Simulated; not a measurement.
**Trilayer T-CdI2: surface electronic structure**

Aim: the bands that angle-resolved photoemission would see on trilayer T-CdI2, and the vacuum level. Spin–orbit coupling is left out of the bands unless a step names it.

Method: DFT, PBEsol, plane-wave PAW, default files, scalar-relativistic.

### 1. The starting structure

The cell holds 9 atoms: 6 I and 3 Cd. Its edges and angles: a = 4.244 Å, b = 4.244 Å, c = 32.137 Å, α = 90.0°, β = 90.0°, γ = 120.0°. It derives from CdI2. How the cell was made: sheets cut from a layered crystal; 3 sheets; fields of 0 to 0.4 V/Å follow. Regions: L1, 1 atom (1 I); L2, 1 atom (1 Cd); L3, 1 atom (1 I); mid, 1 atom (1 Cd); rest, 5 atoms (4 I and 1 Cd). Vacuum lies along c.

### 2. Layer-resolved bands, DOS and potential

This is the main run. States are solved along the surface zone's path and weighed by where they lie along the normal, since photoemission sees the top layers.

Contents of input.yaml:

```yaml
crystal:
  lattice:
    - [4.2440000002, 0.0, 0.0]
    - [-2.1220000001, 3.6754118138, 0.0]
    - [0.0, 0.0, 32.1365256]
  atoms:
    - { symbol: I, position: [0.3333333333, 0.6666666667, 0.752655919] }
    - { symbol: Cd, position: [0.0, 0.0, 0.7003761497] }
    - { symbol: I, position: [0.6666666667, 0.3333333333, 0.6483611291] }
    - { symbol: I, position: [0.3333333333, 0.6666666667, 0.5519090856] }
    - { symbol: Cd, position: [0.0, 0.0, 0.5] }
    - { symbol: I, position: [0.6666666667, 0.3333333333, 0.4480909144] }
    - { symbol: I, position: [0.3333333333, 0.6666666667, 0.3516388709] }
    - { symbol: Cd, position: [0.0, 0.0, 0.2996238503] }
    - { symbol: I, position: [0.6666666667, 0.3333333333, 0.247344081] }
kpoints:
  mp_grid: { grid: [6, 6, 1] }
scf:
  occupations: { method: fermi_dirac, width: 0.02 }
  n_extra_bands: 17
hamiltonian:
  xc: pbesol
  pseudopotentials: { kind: paw }
output:
  forces: true
  write_potential: true
  volumetric_format: []
  dos:
    projected: true
    de: 0.05
    e_range: [-30, 12]
    method: { smearing: { sigma: 0.12, scheme: gaussian } }
  eigenstates:
    kpoints:
      - [0.33333333, 0.33333333, 0.0]
      - [0.31666667, 0.31666667, 0.0]
      - [0.3, 0.3, 0.0]
      - [0.28333333, 0.28333333, 0.0]
      - [0.26666667, 0.26666667, 0.0]
      - [0.25, 0.25, 0.0]
      # [... 40 more points ...]
      - [0.36666667, 0.26666667, 0.0]
      - [0.35, 0.3, 0.0]
    e_range: [-8.0, 6.0]
    unfold:
      supercell_matrix: [[1, 0, 0], [0, 1, 0], [0, 0, 1]]
      layers:
        axis: 3
        edges: [0.122875, 0.325632, 0.421712, 0.578288, 0.674368, 0.877125]
```

Command:

```bash
$ dft run input.yaml --threads 4 --pin off --max-ram 11264MiB --backend cpu --events-out ev --progress --plain --runs-dir out
```

Numbers of over 12 decimals in the logs are rounded to 6 here.

Output:

```text
scf.n_extra_bands = 17 over 81 filled bands (N_el = 162.0): the run solves 98 bands
Engine: dft, aarch64-unknown-linux-gnu
Pseudopotentials: kind: paw
Pseudopotential: I, paw, valence charge 17, recommended cutoff 420 eV (normal), I.paw
Pseudopotential: Cd, paw, valence charge 20, recommended cutoff 420 eV (normal), Cd.paw
Functional definition: PBEsol
  exchange = pbesol_x
  correlation = pbesol_c
Crystal: 9 atoms, lattice volume = 501.280 Å³
Basis set: ecut = 420 eV, 9737 PW (Γ), exchange–correlation on 60×60×432 points (8 copies of the dense FFT grid, shifted against one another)
Bands: 98, of which v1, the nominal top of the filled ones, is band 81 counted from 1 (80 counted from 0)
Symmetry: 12 space group operations
Space group: P-3m1 (ITA 164), of the structure as read, at distance tolerance 7.9e-5 Å
k-points: 7 of 36
Non-local potential: I, projectors of the file, l = 0: 2, l = 1: 2, l = 2: 2, l = 3: 2
Non-local potential: Cd, projectors of the file, l = 0: 3, l = 1: 2, l = 2: 2, l = 3: 1
PAW form: soft (Blöchl's): semilocal exchange-correlation on the pseudo side does not see the compensation charge
PAW frozen core: I, regenerated for the run's functional, and the local potential with it (the file was generated under x = pbe(κ = 0.804, μ = 0.219515), c = pbe(β = 0.066725))
PAW frozen core: Cd, regenerated for the run's functional, and the local potential with it (the file was generated under x = pbe(κ = 0.804, μ = 0.219515), c = pbe(β = 0.066725))
PAW one-centre angular grid: I, 590 points (default); XC on 64 Gauss nodes
PAW one-centre angular grid: Cd, 590 points (default); XC on 64 Gauss nodes
Initial density: superposition of atomic densities (neutral atoms: chi_scale 0, normalization atom), corrected by the library's trained network
Initial wavefunctions: pseudopotential atomic-orbital guess
Functional: x = pbesol(κ = 0.804, μ = 0.123457), c = pbesol(β = 0.046)
SCF iter   1: F=—  HF=-69150.890344 eV  |F-HF|=—  |Δ(HF+E_count)|=         —  Δρ=2.51e-3  dr2=2.92e-2  ethr=1.77e-3  ⟨swp⟩=12.0  Hψ=3425  notcnv=0  defer=8
preconditioner: auto → Resta (q_TF=auto, 2.260 Å⁻¹)  ε∞=2.7  [insulator: Δε(μ)=2.372 eV  Ē_g=11.305 eV  σ=0.020 eV  W_gap=1.00  n_scr=112 (ndim 8)  ℏωp=14.6 eV  f_vac=0.414  D(μ)=0.00/eV (n_scr^D=0)  ε∞_Penn≈2.7  vacuum switching on, ρ_ref=9.3e-3 e/Å³]
SCF iter   2: F=—  HF=-69150.884506 eV  |F-HF|=—  |Δ(HF+E_count)|=   5.84e-3  Δρ=1.04e-3  dr2=8.33e-3  ethr=1.80e-5  ⟨swp⟩=3.3  Hψ=1423  notcnv=0  defer=75
SCF iter   3: F=—  HF=-69150.883583 eV  |F-HF|=—  |Δ(HF+E_count)|=   9.23e-4  Δρ=3.77e-4  dr2=8.41e-4  ethr=5.14e-6  ⟨swp⟩=2.1  Hψ=884  notcnv=0  defer=75
SCF iter   4: F=—  HF=-69150.883633 eV  |F-HF|=—  |Δ(HF+E_count)|=   5.00e-5  Δρ=1.40e-4  dr2=8.25e-5  ethr=5.19e-7  ⟨swp⟩=2.1  Hψ=874  notcnv=0  defer=75
SCF iter   5: F=—  HF=-69150.883525 eV  |F-HF|=—  |Δ(HF+E_count)|=   1.08e-4  Δρ=3.43e-5  dr2=2.24e-5  ethr=5.10e-8  ⟨swp⟩=2.1  Hψ=900  notcnv=0  defer=75
SCF iter   6: F=—  HF=-69150.883528 eV  |F-HF|=—  |Δ(HF+E_count)|=   3.04e-6  Δρ=1.60e-5  dr2=5.41e-6  ethr=1.38e-8  ⟨swp⟩=2.0  Hψ=721  notcnv=0  defer=75
SCF iter   7: F=—  HF=-69150.883529 eV  |F-HF|=—  |Δ(HF+E_count)|=   4.07e-7  Δρ=5.46e-6  dr2=2.18e-7  ethr=3.34e-9  ⟨swp⟩=2.0  Hψ=689  notcnv=0  defer=75
SCF iter   8: F=-69150.883529 eV  HF=-69150.883529 eV  |F-HF|=4.28e-9  |Δ(HF+E_count)|=   3.27e-7  Δρ=1.52e-6  dr2=1.79e-8  ethr=6.17e-11  ⟨swp⟩=20.0  Hψ=5804  notcnv=0
SCF 1 converged in 8 iterations: F = -69150.883529 eV  dr2 = 1.79e-8
  greatest PAW one-centre occupation: 1.000 electrons in one spin orbital (limit 2), on the Cd atom at site 4 (counted from 0), in its partial waves of l = 0
NSCF: frozen V_eff on 48 k-points
SCF converged after 8 iterations
Free energy (F): -69150.883529 eV
Harris-Foulkes:  -69150.883529 eV  (|F-HF|=4.28e-9)
Internal energy: -69150.883529 eV  (E = F + TS)
E sigma→0 (E₀):  -69150.883529 eV
Fermi energy:    2.893979 eV
--- Per-component energies (eV) ---
  E_band       = -4510.014161
  E_kinetic    = 2649.858798
  E_local      = -163092.310865  (includes V_loc(G=0)·N_el)
  E_nonlocal   = -420.875503
  E_hartree    = 80953.909024
  E_xc         = -1287.167365
  E_vxc        = -1430.689875  (∫ρ·V_xc dr)
  E_paw        = -40462.868900  (= ΣΔE_a)
  E_vpaw       = -4123.824297  (= ΣTr[D̂ρ^β])
  E_aug_tail   = 0.000158  (compensation charges beyond the density's cutoff)
  E_ewald      = 52505.072392
  E_core_change = 3.498732  (= ΣΔE_core)
  E_smearing   = -0.000000  (= −TS)
  E_closure    = 0.000000  (closes the sum)
  Σ components = -69150.883529   (vs F -69150.883529, Δ=0.00e0)
--- Forces (eV/Å), atoms counted from 1 ---
  atom   1  I     -0.00000000     0.00000000     0.07177083
  atom   2  Cd     0.00000000    -0.00000000     0.04672134
  atom   3  I      0.00000000    -0.00000000     0.03298577
  atom   4  I     -0.00000000     0.00000000    -0.00380883
  atom   5  Cd     0.00000000    -0.00000000     0.00000000
  atom   6  I      0.00000000    -0.00000000     0.00380883
  atom   7  I     -0.00000000     0.00000000    -0.03298577
  atom   8  Cd    -0.00000000     0.00000000    -0.04672134
  atom   9  I      0.00000000    -0.00000000    -0.07177083
  max |Σ_I F_I| component: 1.39e-17 eV/Å
--- Band table (eV; the first three rows and the last of 7) ---
  k-point 0: bands = [... 77 lower, 1.5855, 1.5855, 1.6432, 1.6432, 4.2327, 4.6835, 5.1937, 5.9125, ... 13 higher]
  k-point 1: bands = [... 77 lower, 1.4270, 1.5807, 1.6800, 1.6850, 4.9026, 5.0401, 5.2004, 6.6175, ... 13 higher]
  k-point 2: bands = [... 77 lower, 1.2631, 1.4680, 1.5017, 1.6192, 4.2614, 4.5490, 4.7805, 6.6768, ... 13 higher]
  k-point 6: bands = [... 77 lower, 1.0611, 1.0611, 1.4705, 1.4705, 4.3923, 4.7985, 5.2136, 7.3855, ... 13 higher]
```

The job ended after 32 s (4 threads of Arm Neoverse V2, shared host; peak memory 1.9 GiB; 2.1 min of CPU time).

Numbers from this step:

| Item | Value |
| --- | --- |
| free energy | -69150.8835 eV |
| Fermi energy | 2.894 eV |
| symmetry operations | 12 |
| gap on the k-mesh | 2.391 eV |
| zero of energy | valence-band maximum |
| share of occupied states in no projected shell | 0.0098 of the occupied states in the window |
| ionisation potential, upper face | 6.215 eV |
| upper vacuum level less the lowest empty level (Kohn–Sham affinity) | 3.887 eV |
| ionisation potential, lower face | 6.215 eV |
| gap on the path | 2.328 eV |

A(k,E), total over k along the path and E. Zero: valence-band maximum.

Ten even steps from '0' (0.0 eV⁻¹) to '9' (12.4 eV⁻¹), each cell a mean:
```
223456565411111356654444554432
233234422368886433223333334432
111222345310001221111000122111
000000000230002322122333200000
000000000003331000000000000000
111111223211111221100000000011
222222100121112111222100023222
000000000000100000001222210000
000000000000000000000000000000
000000000000000000000000000000
000000000000000000000000000000
222232234678997555444333322222
333334565687678864333344444333
212343345521112345544433322112
334443442000000023222233344433
654333200000000000222111112456
111100011111111111111222222111
333333321111111112233322222333
000000000000000000000011110000
000000000000000000000000000000
000000000000000000000000000000
000000000000000000000000000000
```
Columns: k along the path (Å⁻¹) from 0 to 2.34; rows upwards: E (eV) from -6.49 to 6.91.

A(k,E), top over k along the path and E. Zero: valence-band maximum.

Ten even steps from '_' (0.01 eV⁻¹) to '@' (2.76 eV⁻¹), each cell a mean:
```
::::::--==++++++++==::........==********++++++++****++==::::
--====----====--::--**@@@@@@##======--------------::======--
......::::::--++**==::..____::--::......________..::::......
__________________::::______::--::::..::::::::::::__________
______________________::::::________________________________
............::----::..........::::....__________________....
::::::::::::..____..::::..::::......::::::..______::--::::::
________________________..______________..::::--::..________
____________________________________________________________
____________________________________________________________
____________________________________________________________
......::::::::::--++**%%@@%%**========--------::::::........
----------==++**++++##++==++####**==--------------======----
::..::--==----==++==..........--==++++======------::::....::
----------====--..______________..::::::::::::::--======----
**++==----::..______________________..::::....__....::==++**
......________....::..........::......__..::::::::::::......
------------::::..................::::------::::::::::------
______________________________________________....__________
____________________________________________________________
____________________________________________________________
____________________________________________________________
```
Columns: k along the path (Å⁻¹) from 0 to 2.34; rows upwards: E (eV) from -6.49 to 6.91.

A(k,E), middle over k along the path and E. Zero: valence-band maximum.

Ten even steps from '0' (0.01 eV⁻¹) to '9' (3.67 eV⁻¹), each cell a mean:
```
234466554310001235543333343432
111113422356666432112222223311
111222244200000122210000022111
000000000330002321122333210000
000000000003331000000000000000
111111223221111221100000000011
111222100111011111122110123211
000000000000100000011122210000
000000000000000000000000000000
000000000000000000000000000000
000000000000000000000000000000
333333335679997655543332332233
112223455677677753223334333211
222333444531112445544333322122
234443342000000022322333343332
654334200000000001221111113456
222210011111111111012222222222
333333321111111112233322222333
000000000000000000000112211000
000000000000000000000000000000
000000000000000000000000000000
000000000000000000000000000000
```
Columns: k along the path (Å⁻¹) from 0 to 2.34; rows upwards: E (eV) from -6.49 to 6.91.

Peaks of A(k,E) at the labelled points: for each region the eleven nearest the zero at most, each over 6 % of that point's highest, and the highest may be left out; weight and spread sum the levels within three half widths or 0.3 eV, so near peaks share levels. Peaks of the spectral function, the first 40 of 99 rows:

```tsv
point	weight on	E (eV)	A (1/eV)	weight near the peak	rms spread of levels (eV)
K	total	-3.91	7.482	3	0.081
K	total	-2.87	9.011	4	0.138
K	total	-2.59	10.11	7	0.225
K	total	-2.29	11.44	4	0.085
K	total	-1.99	5.569	2	0.096
K	total	-1.09	8.335	2	0
K	total	-0.63	8.494	2	0
K	total	-0.21	8.359	2	0
K	total	2.71	4.202	1	0
K	total	3.11	4.294	1	0
K	total	3.53	4.198	1	0
K	top	-3.91	1.948	0.656	0.065
K	top	-2.87	1.043	0.751	0.122
K	top	-2.59	2.564	1.369	0.196
K	top	-2.29	2.649	0.894	0.079
K	top	-2.01	0.981	0.904	0.111
K	top	-1.09	1.714	0.407	0
K	top	-0.63	2.409	0.584	0
K	top	-0.21	1.209	0.277	0
K	top	2.71	0.697	0.159	0
K	top	3.11	1.388	0.335	0
K	top	3.53	0.809	0.188	0
K	middle	-4.05	2.682	0.965	0.094
K	middle	-3.85	1.756	0.965	0.094
K	middle	-2.87	4.094	1.06	0.071
K	middle	-2.31	3.615	1.281	0.084
K	middle	-1.99	2.009	0.433	0.028
K	middle	-1.09	2.774	0.682	0
K	middle	-0.63	0.583	0.092	0
K	middle	-0.21	3.298	0.817	0
K	middle	2.71	1.683	0.416	0
K	middle	3.53	1.757	0.435	0
K	middle	5.71	2.677	0.673	0
Γ	total	-3.85	4.254	1	0
Γ	total	-3.49	4.32	1	0
Γ	total	-3.09	4.206	1	0
Γ	total	-1.49	4.309	1	0
Γ	total	-0.81	5.769	3	0.123
Γ	total	-0.47	16.47	8	0.132
Γ	total	-0.11	20.04	9	0.12
```

The DOS has structure finer than the step of the table below, so its rows give means over 1 eV, whole bins alone (the curve runs from -14.1 to 6.98 eV). Peaks (eV: height): total -11.5: 30.3, -7.4: 88.2, -0.7: 15.5, 6.5: 14.5; I 5p -3.9: 6.90, -1.7: 11.2, -0.7: 14.7, -0.2: 14.9; Cd 4d -7.4: 86.1; I 5s -11.5: 28.9; Cd 5s -11.9: 0.588, -3.9: 4.05, 3.1: 3.51.

* holds the states left over by the projection beside any projected weight of its own. Table of DOS by E, zero at the valence-band maximum; means over each step; values in states/eV/cell:

```tsv
E (eV)	total	I 5p	Cd 4d	I 5s	Cd 5s	Cd 5p*
-13	0.00288	0	0	0.00239	4.8e-4	0
-12	8.30	0.0700	0.174	7.69	0.360	0.0126
-11	3.69	0.0187	0.125	3.52	0.0213	0.00699
-10	0	0	0	0	0	0
-9	0	0	0	0	0	0
-8	7.75	0.203	7.50	0.0326	0.00353	0.00765
-7	22.3	0.353	21.6	0.248	0.0137	0.0153
-6	0	0	0	0	0	0
-5	0	3.9e-5	0	0	2.1e-5	0
-4	5.20	3.17	0.0715	0.191	1.73	0.0320
-3	4.45	3.96	0.0472	0.0893	0.244	0.118
-2	8.46	7.98	0.0786	0.0385	0.0825	0.284
-1	10.6	10.1	0.177	0.0259	0.0435	0.250
0	7.27	7.02	0.177	0.00503	0.0139	0.0576
1	0	0	0	0	0	0
2	0.379	0.129	6.1e-4	0.00684	0.205	0.0375
3	5.25	1.96	0.00523	0.102	2.62	0.563
4	0.535	0.143	3.3e-4	0.0139	0.188	0.190
5	3.13	0.0857	4.1e-4	0.00919	0.0799	2.95
6	10.4	0.258	0.00188	0.0101	0.0907	10.0
```

Sums over each group's atoms; a table of it gives point samples, which can step over narrow peaks. DOS of the group against E, zero at the valence-band maximum; 7 of 12 lines; values in states/eV:

```tsv
E (eV)	other layers: I 5p	layer 2: Cd 4d	other layers: Cd 4d	middle: Cd 4d	other layers: I 5s	layer 1: I 5p	layer 3: I 5p
-13	0	0	0	0	0	0	0
-12	0.0426	0.00742	0.00742	0.0133	3.10	0.00732	0.0111
-11	9.3e-6	4.8e-5	4.8e-5	3.1e-5	0.00210	0	2.7e-6
-10	0	0	0	0	0	0	0
-9	0	0	0	0	0	0	0
-8	0.00178	0.0180	0.0180	0.0344	9.2e-5	2.9e-4	3.1e-4
-7	0.0283	0.823	0.823	0.581	0.0542	0.00784	0.00834
-6	0	0	0	0	0	0	0
-5	0	0	0	0	0	0	0
-4	3.15	0.0360	0.0360	0.0444	0.119	0.600	0.790
-3	3.15	0.0139	0.0139	0.0225	0.0366	0.631	0.784
-2	5.17	0.0270	0.0270	0.0206	0.0163	1.45	1.36
-1	5.91	0.0474	0.0474	0.0672	0.0194	1.79	1.02
0	5.93	0.0667	0.0667	0.0845	0.00321	1.12	1.45
1	0	0	0	0	0	0	0
2	0.00270	0	0	0	9.5e-5	6.4e-4	5.8e-4
3	1.67	0.00240	0.00240	0.00214	0.0555	0.458	0.461
4	4.8e-4	0	0	0	1.7e-4	2.3e-5	1.5e-4
5	0.0967	2.1e-4	2.1e-4	3.3e-4	0.0126	0.0253	0.0235
6	0.158	5.1e-4	5.1e-4	7.2e-4	0.00703	0.0402	0.0361
```

This run's widths, added to any smearing of the DOS itself: Gaussian 0.45 eV, Lorentzian 0.2 eV plus 0.05 an eV of depth. The intensity by binding energy, zero at the valence-band maximum; values in % of the maximum within 13 eV:

```tsv
binding energy (eV)	21.2 eV	40.8 eV	1486.7 eV	2150 eV	8047.8 eV
-1.0	3.19	0.284	0.667	0.852	2.72
-0.5	9.59	0.563	1.73	2.30	7.87
0.0	59.6	2.66	9.94	13.4	47.8
0.5	95.9	4.32	15.6	21.1	75.4
1.0	78.4	3.40	12.6	17.1	61.6
1.5	69.6	2.80	11.2	15.3	55.5
2.0	62.0	2.58	10.1	13.8	50.1
2.5	46.5	2.11	7.90	10.7	38.5
3.0	35.0	1.83	6.38	8.57	31.1
3.5	29.8	1.90	6.46	8.65	33.1
4.0	26.1	2.04	6.20	8.20	30.9
4.5	8.63	1.66	2.87	3.45	10.0
5.0	4.48	2.08	2.51	2.71	5.06
5.5	4.58	3.24	3.49	3.62	5.09
6.0	6.86	6.00	6.17	6.27	7.42
6.5	15.6	15.1	15.2	15.3	16.2
7.0	57.1	57.2	57.0	57.0	57.6
7.5	96.1	95.8	96.0	96.0	95.8
8.0	34.6	34.1	34.5	34.6	35.5
8.5	10.4	10.1	10.4	10.6	12.3
9.0	4.85	4.64	5.00	5.16	7.69
9.5	2.84	2.69	3.21	3.45	7.27
10.0	1.89	1.81	2.67	3.08	9.59
10.5	-	1.42	3.20	4.05	17.7
11.0	-	1.53	6.50	8.86	47.0
11.5	-	1.98	12.4	17.4	97.6
12.0	-	1.34	8.89	12.5	70.4
12.5	-	0.733	3.73	5.16	28.2
13.0	-	0.491	1.73	2.32	11.8
13.5	-	0.376	1.03	1.34	6.30
14.0	-	0.306	0.709	0.901	3.96
```

Maxima picked by a test of local sharpness, so broad peaks and shoulders can be missing; peaks within 0.45 eV of a curve's cut are left out. Valence peaks, by row:

```tsv
photon energy (eV)	binding energy (eV)	height (% of the maximum within 13 eV)	main shell	its share (%)
21.2	7.391	100	Cd 4d	95.94
21.2	3.741	31.03	I 5p	96.15
21.2	0.5411	96.15	I 5p	98.53
40.8	7.391	100	Cd 4d	99.86
40.8	0.5411	4.339	I 5p	67.9
1487	11.59	12.67	I 5s	86.78
1487	7.391	100	Cd 4d	98.89
1487	3.741	7.036	I 5p	64.36
1487	0.4911	15.61	I 5p	90.65
2150	11.59	17.76	I 5s	90.12
2150	7.391	100	Cd 4d	98.42
2150	3.741	9.416	I 5p	66.85
2150	0.4911	21.15	I 5p	92.9
8048	11.59	100	I 5s	97.18
8048	7.391	99.77	Cd 4d	92.42
8048	3.741	36.34	I 5p	64.86
8048	0.4911	75.48	I 5p	97.22
```

From the valence-band maximum. Planar mean, electrostatic potential against z:

```tsv
z (Å)	planar mean, electrostatic potential (eV)
0	6.21
1	6.21
2	6.21
3	6.21
4	6.21
5	6.21
6	6.05
7	3.04
8	-0.0609
9	-1.48
10	-2.03
11	-0.841
12	0.909
13	5.06
14	-0.180
15	-1.55
16	-2.63
17	-1.62
18	-0.134
19	4.75
20	1.97
21	-0.383
22	-1.70
23	-1.69
24	-0.405
25	1.82
26	5.97
27	6.20
28	6.21
29	6.21
30	6.21
31	6.21
```

The spectra weight each projected shell by its atomic cross section (Dirac–Hartree–Slater) and angular factor, for linear light with the analyser at 54.7° from the polarisation. Broadening, on top of any smearing of the DOS itself: a Gaussian of 0.45 eV and a Lorentzian of 0.2 eV plus 0.05 times the binding energy (full widths), Fermi edge at 20 K. Each atom is damped by exp[−depth/(λ cos θ)], θ = 30° from the normal, λ from the universal curve. Curves are cut 10 eV under the photon energy, above any shell that the free atom's threshold puts out of reach, or at the lower edge of the window: 10.5 eV at 21.2 eV, 14.1 eV at 40.8 eV, 14.1 eV at 1486.7 eV, 14.1 eV at 2150 eV and 14.1 eV at 8047.8 eV. A star in tables and legends marks shells that hold the states left over by the projection (1.0 % of the filled ones), a stand-in for orbitals that the files don't project on. Dipole terms alone, which is rough above 3 keV; no background, satellites or final-state effects.

Share of each shell in the spectrum's area (%), by photon energy:

```tsv
shell	21.2 eV	40.8 eV	1486.7 eV	2150 eV	8047.8 eV
I 5s	0.0	0.6	9.9	12.8	32.4
I 5p	69.0	6.0	21.9	26.8	41.8
Cd 5s	0.0	0.1	0.8	1.0	2.5
Cd 4d	30.8	93.3	67.3	59.2	23.1
```

Cross sections used, in Mb an electron:

```tsv
shell	21.2 eV	40.8 eV	1486.7 eV	2150 eV	8047.8 eV
I 5s	-	0.050	9.6e-4	4.9e-4	3.8e-5
I 5p	1.9	0.19	7.5e-4	3.7e-4	1.8e-5
Cd 5s	0.0084	0.029	3.6e-4	1.9e-4	1.4e-5
Cd 4d	0.96	3.6	0.0026	9.0e-4	1.1e-5
```

[end of part 1 of 3]

[Logs are printed without paths, hosts, clocks, repeated set-up lines and the standing remarks that a program may print on its own settings, such as how far it seeks lower states.]

[Hosts, paths, dates, database ids (printed as entryN), source tags and the programs' standing remarks are cut or masked in the printed files.]

[Maps of the electrostatic potential energy from the program leave out the sawtooth potential of an applied field or a dipole correction, so their vacuum need not be flat; work functions include it.]
